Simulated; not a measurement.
# G0W0 on several functionals: CsSn2Br5 (I4/mcm)

Aim: G0W0 for CsSn2Br5 (I4/mcm) on several starting functionals, at one mesh, band count and screening cutoff.

Method: G0W0 on several functionals, plane waves, PAW.

Report form: the programs' logs are mostly left out.

In doubt: masses and optical values from hybrid runs of this build are listed as unsure (steps 3, 4), which bears on the screening that GW takes from such a start.

**1. Set-up**

The structure is tetragonal, space group I4/mcm (No. 140). Conventional cell: a = 8.483 Å, b = 8.483 Å, c = 15.280 Å, α = 90.00°, β = 90.00°, γ = 90.00°. Nearest to Cs lie 10 Br at 3.69 to 3.82 Å. Nearest to Sn lie 4 Br at 2.74 to 3.11 Å. Nearest to Br lie 4 Sn at 3.11 Å and 2 Cs at 3.82 Å. Nearest to Br lie 3 Sn at 2.74 to 3.50 Å and 2 Cs at 3.69 Å. Farther neighbours and most contacts between anions are not listed.

The cell and positions come from the Crystallography Open Database and are kept as given unless a step says otherwise. Spin-orbit coupling is left out unless a step names it. The default PAW set here is soft_2. Its files were made with PBE.

**2. G0W0 on LDA**

Now the one-shot GW correction: screening in the RPA, then the self-energy of the levels asked for.

This step: G0W0 on LDA, plane waves, PAW.

File input.yaml:

```yaml
crystal:
  lattice:
    - [-4.2415, 4.2415, 7.64]
    - [4.2415, -4.2415, 7.64]
    - [4.2415, 4.2415, -7.64]
  atoms:
    - { symbol: Cs, position: [0.75, 0.75, 0.0] }
    - { symbol: Cs, position: [0.25, 0.25, 0.0] }
    - { symbol: Sn, position: [0.8191, 0.3191, 0.1382] }
    - { symbol: Sn, position: [0.3191, 0.1809, 0.5] }
    - { symbol: Sn, position: [0.1809, 0.6809, 0.8618] }
    - { symbol: Sn, position: [0.6809, 0.8191, 0.5] }
    - { symbol: Br, position: [0.5, 0.5, 0.0] }
    - { symbol: Br, position: [0.0, 0.0, 0.0] }
    - { symbol: Br, position: [0.7886, 0.2886, 0.8204] }
    - { symbol: Br, position: [0.2886, 0.4682, 0.5] }
    - { symbol: Br, position: [0.4682, 0.9682, 0.1796] }
    - { symbol: Br, position: [0.9682, 0.7886, 0.5] }
    - { symbol: Br, position: [0.7114, 0.5318, 0.5] }
    - { symbol: Br, position: [0.2114, 0.7114, 0.1796] }
    - { symbol: Br, position: [0.0318, 0.2114, 0.5] }
    - { symbol: Br, position: [0.5318, 0.0318, 0.8204] }
kpoints:
  mp_grid: { grid: [2, 2, 2] }
hamiltonian:
  xc: lda
scf:
  occupations: { method: fixed }
gw:
  n_empty_bands: 1065
  ecut_chi: 90.0
  qp_bands: [v4, c4]
  qp_kpoints: band_edges
  screening: { model: contour_deformation }
```

Run with:

```
$ dft run input.yaml --threads 3 --pin off --max-ram 92160MiB --backend cuda --events-out ev --progress --plain --runs-dir out --devices 1 --max-vram 13GiB  # rebuilt from the run's record
```

It took 31 s on 1 × NVIDIA H100 80GB HBM3 (shared by 6 runs) with 3 threads of AMD EPYC 7R13 (Zen 3), shared host; peak memory 3.2 GiB; 44 s of CPU time.

This step gave:

| Property | Result |
| --- | --- |
| bands summed | 1137 |
| RPA ε∞ on this mesh (eigenvalues) | 3.628, 5.141, 5.141 |
| plane waves in the screening matrix | 1071 |
| q-points in the mesh | 8 |
| G0W0 gap on the mesh | 3.569 eV |
| k of the valence top | 0, 0, -0.5 |
| k of the conduction bottom | -0.5, -0.5, -0.5 |
| starting gap on the mesh | 2.291 eV |
| Z at the valence top | 0.7621 |
| Z at the conduction bottom | 0.7891 |
| least direct G0W0 gap on the computed points | 3.753 eV |

The gap on the mesh goes from 2.29 eV to 3.57 eV, a correction of +1.28 eV, though a band edge has moved to another state.

**3. G0W0 on HSE06**

One-shot GW remembers its start. Another functional's orbitals and levels show by how much.

This step: G0W0 on HSE06, plane waves, PAW.

Changes to input.yaml since step 2:

```diff
@@ -25,3 +25,3 @@
 hamiltonian:
-  xc: lda
+  xc: hse06
 scf:
```

The job ended after 2.9 min (1 × NVIDIA H100 80GB HBM3 (shared by 6 runs) with 3 threads; peak memory 3.5 GiB).

This step gave:

* bands summed: 1137
* RPA ε∞ on this mesh (eigenvalues): 3.076, 3.997, 3.997
* plane waves in the screening matrix: 1071
* q-points in the mesh: 8
* G0W0 gap on the mesh: 3.985 eV
* k of the valence top: 0, 0, -0.5
* k of the conduction bottom: -0.5, -0.5, -0.5
* starting gap on the mesh: 3.166 eV
* Z at the valence top: 0.7981
* Z at the conduction bottom: 0.8184
* least direct G0W0 gap on the computed points: 4.175 eV

Against the run with 2×2×2 mesh, 1065 empty bands, screening to 90 eV on LDA, the gap moves by +0.42 eV, while the start moved by +0.87 eV.

**4. G0W0 on PBE0**

This step: G0W0 on PBE0, plane waves, PAW.

Changes to input.yaml since step 3:

```diff
@@ -25,3 +25,3 @@
 hamiltonian:
-  xc: hse06
+  xc: pbe0
 scf:
```

The job ended after 2.9 min (1 × NVIDIA H100 80GB HBM3 (shared by 6 runs) with 3 threads; peak memory 3.6 GiB; 4.1 min of CPU time).

This step gave:

```
bands summed                                 : 1137
RPA ε∞ on this mesh (eigenvalues)            : 2.934, 3.686, 3.686
plane waves in the screening matrix          : 1071
G0W0 gap on the mesh                         : 4.195 eV
k of the valence top                         : 0, 0, -0.5
k of the conduction bottom                   : -0.5, -0.5, -0.5
starting gap on the mesh                     : 3.848 eV
least direct G0W0 gap on the computed points : 4.385 eV
```

Against the run with 2×2×2 mesh, 1065 empty bands, screening to 90 eV on HSE06, the gap moves by +0.21 eV, while the start moved by +0.68 eV.

**5. Side by side**

All on the 2×2×2 mesh with 1065 empty bands and screening to 90 eV. Times are wall times on 1 × NVIDIA H100 80GB HBM3 (shared by 6 runs) with 3 threads of AMD EPYC 7R13 (Zen 3), shared host, good to a factor of about two.

```csv
start,starting gap (eV),shift (eV),G0W0 gap (eV),RPA ε∞ (harmonic mean),"Z (valence, conduction)",time
LDA,2.29,+1.28,3.57,4.51,"0.76, 0.79",31 s
HSE06,3.17,+0.82,3.99,3.63,"0.80, 0.82",2.9 min
PBE0,3.85,+0.35,4.20,3.40,"0.81, 0.83",2.9 min
```

The parts of the quasiparticle energy at the two band edges (eV; QP = start + Σx + Σc − Vxc):

```csv
run,edge,start,Σx,Σc,Vxc,Z,QP
LDA,valence top,3.21,-18.31,1.56,-16.23,0.76,2.69
LDA,conduction bottom,5.52,-7.42,-3.58,-11.74,0.79,6.26
HSE06,valence top,3.00,-18.16,1.36,-16.32,0.80,2.52
HSE06,conduction bottom,6.17,-7.08,-3.33,-10.76,0.82,6.51
PBE0,valence top,2.64,-18.17,1.26,-16.68,0.81,2.41
PBE0,conduction bottom,6.49,-7.07,-3.24,-10.42,0.83,6.61
```

For a hybrid start, Vxc holds its share of exact exchange. Where G0W0 reorders the edges (LDA), the two states listed lie further apart at the start than the starting gap.

**6. Results**

| Quantity | Value |
| --- | --- |
| G0W0@LDA | 3.57 eV (start 2.29 eV) |
| G0W0@HSE06 | 3.99 eV (start 3.17 eV) |
| G0W0@PBE0 | 4.20 eV (start 3.85 eV) |
| known limits | not at the basis limit; no spin-orbit coupling |

The starting gaps span 1.56 eV and the G0W0 gaps 0.63 eV. Between LDA and PBE0, 0.63 eV of the 1.56 eV survives, 40 %. PBE0 screens less than LDA (ε∞ 3.40 against 4.51). Of the 0.63 eV by which its G0W0 gap is higher, the correlation part gives +0.64 eV, and exchange with the one-particle terms, which follow the orbitals, −0.02 eV. The smallest correction, +0.35 eV, is on PBE0, the start nearest to reproducing itself. Bands and cutoff are finite, so the gap is not at the basis limit. The miss can reach some tenths of an eV and take either sign; the mesh is an error of its own. The many-body steps are scalar-relativistic: spin-orbit coupling is not in them.

[Paths, hosts, dates, memory and timing lines, banners, echoed tables and standing remarks are left out of the program output.]

[Logs are printed without paths, hosts, clocks, repeated set-up lines and the standing remarks that a program may print on its own settings, such as how far it seeks lower states.]

[Runs of the session that timed out or met a known fault of the program may be left out.]

[Cells called generated may have been cut or substituted from an entry of the Crystallography Open Database or the Materials Project.]

[Hosts, paths, dates, database ids (printed as entryN), source tags and the programs' standing remarks are cut or masked in the printed files.]
